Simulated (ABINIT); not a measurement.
# A GW chain in ABINIT: AlN (P6_3/mmc)

Aim: the G0W0 gap of AlN (P6_3/mmc) on LDA, step by step.

Method: LDA and many-body steps on it, plane waves, in ABINIT 10.8.3.

## (1) The structure

Symmetry: P6_3/mmc, No. 194, hexagonal system. The conventional cell has a = 3.312 Å, b = 3.312 Å, c = 4.188 Å, α = 90.00°, β = 90.00°, γ = 120.00°. Nearest to Al lie 5 N at 1.91 to 2.09 Å. N has 5 Al at 1.91 to 2.09 Å nearest. Farther neighbours and most contacts between anions are not listed.

The cell and positions are those that the Materials Project relaxed with its own functionals (PBE, PBE+U or r2SCAN), kept fixed. This is not the form that AlN usually takes at ambient conditions.

## (2) Ground state

This step: ABINIT 10.8.3; DFT, LDA, plane waves, norm-conserving pseudopotentials.

The ground-state density comes first.

run.abi reads:

```
acell 3*1.0 Angstrom
rprim 
  3.312115741816 -0.000000000004 0.000000000000
  -1.656057870905 2.868376372688 0.000000000000
  0.000000000000 0.000000000000 4.187563000000
ntypat 2
znucl 13 7
natom 4
typat 1 1 2 2
xred 
  0.333333333333 0.666666666667 0.750000000000
  0.666666666667 0.333333333333 0.250000000000
  0.333333333333 0.666666666667 0.250000000000
  0.666666666667 0.333333333333 0.750000000000
pp_dirpath "pseudos"
pseudos "Al.upf, N.upf"
ecut 36
ngkpt 6 6 6
nshiftk 1
shiftk 0 0 0
kptopt 1
chksymbreak 0
nband 14
occopt 1
tolvrs 1e-10
nstep 60
prtwf 0
indata_prefix "in"
outdata_prefix "out"
tmpdata_prefix "tmp"
```

Started as:

```sh
OMP_NUM_THREADS=1 mpirun -n 4 abinit run.abi > log
```

Numbers of over 12 decimals in the logs are rounded to 6 here.

What it wrote:

```text
.Version 10.8.3 of ABINIT. v10.8.2 released Aug 2026.

 Symmetries : space group P6_3/m m c (#194); Bravais hP (primitive hexag.)
================================================================================
 Values of the parameters that define the memory need of the present run
     intxc =       0    ionmov =       0      iscf =       7    lmnmax =       6
     lnmax =       6     mgfft =      45  mpssoang =       3    mqgrid =    3001
     natom =       4  nloc_mem =       1    nspden =       1   nspinor =       1
    nsppol =       1      nsym =      24    n1xccc =    2501    ntypat =       2
    occopt =       1   xclevel =       1
-    mband =          14        mffmem =           1         mkmem =           7
       mpw =        2800          nfft =       58320          nkpt =          28
================================================================================
  Rough estimation (10% accuracy) of disk space for files :
================================================================================

--------------------------------------------------------------------------------
------------- Echo of variables that govern the present computation ------------
--------------------------------------------------------------------------------
 -outvars: echo values of preprocessed input variables --------
            acell      1.8897261259E+00  1.8897261259E+00  1.8897261259E+00 Bohr

      chksymbreak           0
             ecut      3.60000000E+01 Hartree
-          fftalg         312

              ixc       -1012
              kpt      0.00000000E+00  0.00000000E+00  0.00000000E+00
                       1.66666667E-01  0.00000000E+00  0.00000000E+00
                       3.33333333E-01  0.00000000E+00  0.00000000E+00
                       5.00000000E-01  0.00000000E+00  0.00000000E+00
                       1.66666667E-01  1.66666667E-01  0.00000000E+00
                       3.33333333E-01  1.66666667E-01  0.00000000E+00
                       3.33333333E-01  3.33333333E-01  0.00000000E+00
                       0.00000000E+00  0.00000000E+00  1.66666667E-01
                       1.66666667E-01  0.00000000E+00  1.66666667E-01
   [... 17 further rows ...]
                       3.33333333E-01  1.66666667E-01  5.00000000E-01
                       3.33333333E-01  3.33333333E-01  5.00000000E-01
         kptrlatt        6    0    0      0    6    0      0    0    6
          kptrlen      3.75539499E+01
P           mkmem           7
            natom           4
            nband          14
            ngfft          36      36      45
             nkpt          28
            nstep          60
             nsym          24
           ntypat           2
              occ      2.000000  2.000000  2.000000  2.000000  2.000000  2.000000
                       2.000000  2.000000  0.000000  0.000000  0.000000  0.000000
                       0.000000  0.000000
            prtwf           0
            rprim      3.3121157418E+00 -4.0000000000E-12  0.0000000000E+00
[...]
spgroup         194

           tolvrs      1.00000000E-10

             xred      3.3333333333E-01  6.6666666667E-01  7.5000000000E-01
[...]
znucl       13.00000    7.00000

================================================================================

 chkinp: Checking input parameters for consistency.

================================================================================
== DATASET  1 ==================================================================
-   mpi_nproc: 4, omp_nthreads: 1 (-1 if OMP is not activated)

--- !DatasetInfo
iteration_state: {dtset: 1, }
dimensions: {natom: 4, nkpt: 28, mband: 14, nsppol: 1, nspinor: 1, nspden: 1, mpw: 2800, }
cutoff_energies: {ecut:  36.0, pawecutdg:  -1.0, }
electrons: {nelect:   1.60000000E+01, charge:   0.00000000E+00, occopt:   1.00000000E+00, tsmear:   1.00000000E-02, }

 Real(R)+Recip(G) space primitive vectors, cartesian coordinates (Bohr,Bohr^-1):
 R(1)=  6.2589916  0.0000000  0.0000000  G(1)=  0.1597701  0.0922433  0.0000000
 R(2)= -3.1294958  5.4204458  0.0000000  G(2)=  0.0000000  0.1844867  0.0000000
 R(3)=  0.0000000  0.0000000  7.9133472  G(3)=  0.0000000  0.0000000  0.1263688
 Unit cell volume ucvol=  2.6847237E+02 bohr^3
 Angles (23,13,12)=  9.00000000E+01  9.00000000E+01  1.20000000E+02 degrees

 getcut: wavevector=  0.0000  0.0000  0.0000  ngfft=  36  36  45
         ecut(hartree)=     36.000   => boxcut(ratio)=   2.05862

--- Pseudopotential description ------------------------------------------------
- Al Generated using ONCVPSP code by D. R. Hamann
- 13.00000   3.00000  180309                  znucl, zion, pspdat
12 -1012 2 -1 1854                            pspcod,pspxc,lmax,lloc,mmax
     nproj     2     2     2
  pspatm : epsatm=    0.57439143
         --- l  ekb(1:nproj) -->
[...]
pspatm: atomic psp has been read  and splines computed

- N Generated using ONCVPSP code by D. R. Hamann
-  7.00000   5.00000  180309                  znucl, zion, pspdat
12 -1012 1 -1 1058                            pspcod,pspxc,lmax,lloc,mmax
     nproj     2     2     0
  pspatm : epsatm=    5.30777321
         --- l  ekb(1:nproj) -->
[...]
pspatm: atomic psp has been read  and splines computed

[...]
================================================================================

--- !BeginCycle
iteration_state: {dtset: 1, }
solver: {iscf: 7, nstep: 60, nline: 4, wfoptalg: 0, }
tolerances: {tolvrs: 1.00E-10, }

     iter   Etot(hartree)      deltaE(h)  residm     vres2
 ETOT  1  -25.364554650060    -2.536E+01 9.501E-02 9.773E+02
 ETOT  2  -25.433954184157    -6.940E-02 4.963E-02 7.267E+02
 ETOT  3  -25.670472669192    -2.365E-01 2.303E-02 2.857E+00
 ETOT  4  -25.671490715451    -1.018E-03 6.490E-03 6.610E-02
 ETOT  5  -25.671504993483    -1.428E-05 7.510E-03 1.440E-03
 ETOT  6  -25.671505136974    -1.435E-07 7.378E-03 9.892E-05
 ETOT  7  -25.671505175340    -3.837E-08 3.906E-03 1.504E-06
 ETOT  8  -25.671505175913    -5.735E-10 1.571E-03 9.397E-10
 ETOT  9  -25.671505175914    -1.883E-13 4.447E-04 4.426E-11

 At SCF step    9       vres2   =  4.43E-11 < tolvrs=  1.00E-10 =>converged.

 Cartesian components of stress tensor (hartree/bohr^3)
  sigma(1 1)=  3.47221662E-04  sigma(3 2)=  0.00000000E+00
  sigma(2 2)=  3.47221662E-04  sigma(3 1)=  0.00000000E+00
  sigma(3 3)=  3.49860736E-04  sigma(2 1)=  0.00000000E+00

--- !ResultsGS
iteration_state: {dtset: 1, }
comment   : Summary of ground state results
lattice_vectors:
- [  6.2589916,  -0.0000000,   0.0000000, ]
- [ -3.1294958,   5.4204458,   0.0000000, ]
- [  0.0000000,   0.0000000,   7.9133472, ]
lattice_lengths: [   6.25899,    6.25899,    7.91335, ]
lattice_angles: [ 90.000,  90.000, 120.000, ] # degrees, (23, 13, 12)
lattice_volume:   2.6847237E+02
convergence: {deltae: -1.883E-13, res2:  4.426E-11, residm:  4.447E-04, diffor: null, }
etotal    :  -2.56715052E+01
entropy   :   0.00000000E+00
fermie    :   2.74842722E-01
cartesian_stress_tensor: # hartree/bohr^3
- [  3.47221662E-04,   0.00000000E+00,   0.00000000E+00, ]
- [  0.00000000E+00,   3.47221662E-04,   0.00000000E+00, ]
- [  0.00000000E+00,   0.00000000E+00,   3.49860736E-04, ]
pressure_GPa:  -1.0241E+01
xred      :
- [  3.3333E-01,   6.6667E-01,   7.5000E-01, Al]
- [  6.6667E-01,   3.3333E-01,   2.5000E-01, Al]
- [  3.3333E-01,   6.6667E-01,   2.5000E-01,  N]
- [  6.6667E-01,   3.3333E-01,   7.5000E-01,  N]
cartesian_forces: # hartree/bohr
- [  3.36097122E-30,   3.49282375E-30,   1.08885210E-27, ]
- [ -4.70535971E-30,  -4.26900681E-30,  -1.08885210E-27, ]
- [  6.72194244E-31,   3.88091528E-31,  -1.74216336E-26, ]
- [  6.72194244E-31,   3.88091528E-31,   1.74216336E-26, ]
force_length_stats: {min:   1.08886289E-27, max:   1.74216336E-26, mean:   9.25525018E-27, }

 Integrated electronic density in atomic spheres:
 ------------------------------------------------
 Atom  Sphere_radius  Integrated_density
[...]
4        2.00000          5.36280081
================================================================================

 ----iterations are completed or convergence reached----

 Mean square residual over all n,k,spin=   32.094E-07; max=  44.470E-05
 reduced coordinates (array xred) for    4 atoms
       0.333333333333      0.666666666667      0.750000000000
       0.666666666667      0.333333333333      0.250000000000
       0.333333333333      0.666666666667      0.250000000000
       0.666666666667      0.333333333333      0.750000000000
 rms dE/dt=  5.6392E-26; max dE/dt=  1.3786E-25; dE/dt below (all hartree)
    1      -0.000000000000     -0.000000000000     -0.000000000000
    2       0.000000000000      0.000000000000      0.000000000000
    3       0.000000000000      0.000000000000      0.000000000000
    4       0.000000000000      0.000000000000     -0.000000000000

 cartesian coordinates (angstrom) at end:
    1      2e-12     1.912251     3.140672
    2      1.656058     0.956125     1.046891
    3      2e-12     1.912251     1.046891
    4      1.656058     0.956125     3.140672

 cartesian forces (hartree/bohr) at end:
    1      0.000000     0.000000     0.000000
    2     -0.000000    -0.000000    -0.000000
    3      0.000000     0.000000    -0.000000
    4      0.000000     0.000000     0.000000
 frms,max,avg= 7.1262303E-27 1.7421634E-26   0.000E+00  0.000E+00  0.000E+00 h/b

 cartesian forces (eV/Angstrom) at end:
    1      0.000000     0.000000     0.000000
    2     -0.000000    -0.000000    -0.000000
    3      0.000000     0.000000    -0.000000
    4      0.000000     0.000000     0.000000
 frms,max,avg= 3.6644549E-25 8.9585642E-25   0.000E+00  0.000E+00  0.000E+00 e/A
 length scales=  1.889726125908  1.889726125908  1.889726125908 bohr
              =  1.000000000000  1.000000000000  1.000000000000 angstroms
 prteigrs : about to open file out_EIG
 Fermi (or HOMO) energy (hartree) =   0.27484   Average Vxc (hartree)=  -0.41157
 Eigenvalues (hartree) for nkpt=  28  k points:
 kpt#   1, nband= 14, wtk=  0.00463, kpt=  0.0000  0.0000  0.0000 (reduced coord)
  -0.33554   -0.19833    0.02160    0.15479    0.15479    0.21596    0.21596    0.27484
   0.39603    0.43142    0.57190    0.57190    0.68118    0.68119
 prteigrs : prtvol=0 or 1, do not print more k-points.

--- !EnergyTerms
iteration_state     : {dtset: 1, }
comment             : Components of total free energy in Hartree
kinetic             :  1.64485010922273E+01
hartree             :  5.55346338320609E+00
xc                  : -8.51495491632122E+00
Ewald energy        : -2.21794904122372E+01
psp_core            :  7.01112252912072E-01
local_psp           : -1.61982292738656E+01
non_local_psp       : -1.48190730183494E+00
total_energy        : -2.56715051759135E+01
total_energy_eV     : -6.98557242857483E+02
band_energy         :  6.22492492155992E-01

 Cartesian components of stress tensor (hartree/bohr^3)
  sigma(1 1)=  3.47221662E-04  sigma(3 2)=  0.00000000E+00
  sigma(2 2)=  3.47221662E-04  sigma(3 1)=  0.00000000E+00
  sigma(3 3)=  3.49860736E-04  sigma(2 1)=  0.00000000E+00

-Cartesian components of stress tensor (GPa)         [Pressure= -1.0241E+01 GPa]
- sigma(1 1)=  1.02156140E+01  sigma(3 2)=  0.00000000E+00
- sigma(2 2)=  1.02156140E+01  sigma(3 1)=  0.00000000E+00
- sigma(3 3)=  1.02932582E+01  sigma(2 1)=  0.00000000E+00

== END DATASET(S) ==============================================================
================================================================================

 -outvars: echo values of variables after computation  --------
           etotal     -2.5671505176E+01
            nband          14
             nkpt          28
          spgroup         194
 [... the other variables as echoed above ...]

 Calculation completed.
```

Wall time 8.1 s (4 MPI ranks of Arm Neoverse V2, shared host); peak memory 0.29 GiB.

This step gave:

* total energy: -698.5572 eV
* gap: 3.298 eV
* k of the valence top: 0, 0, 0
* k of the conduction bottom: 0, 0, 0
* least direct gap: 3.298 eV
* pressure: -10.24 GPa

The gap is direct, at Γ.

The cutoff was set for levels, not for stress, so the pressure can be off by some GPa.

(Part 1 of 3 ends here.)

[Paths, hosts, dates, memory and timing lines, banners, echoed tables and standing remarks are left out of the program output.]

[Logs are printed without paths, hosts, clocks, repeated set-up lines and the standing remarks that a program may print on its own settings, such as how far it seeks lower states.]

[Runs of the session that timed out or met a known fault of the program may be left out.]

[Hosts, paths, dates, database ids (printed as entryN), source tags and the programs' standing remarks are cut or masked in the printed files.]

[G0W0 gaps are taken among the corrected bands and points alone; a level outside them can change the order at an edge.]

[Where the unnamed code stands beside ABINIT at settings called matched, ABINIT's density can come from a denser mesh and the files from another edition; pairs whose starting gaps differed by over 0.03 eV were left out, so agreement reads better than it is.]
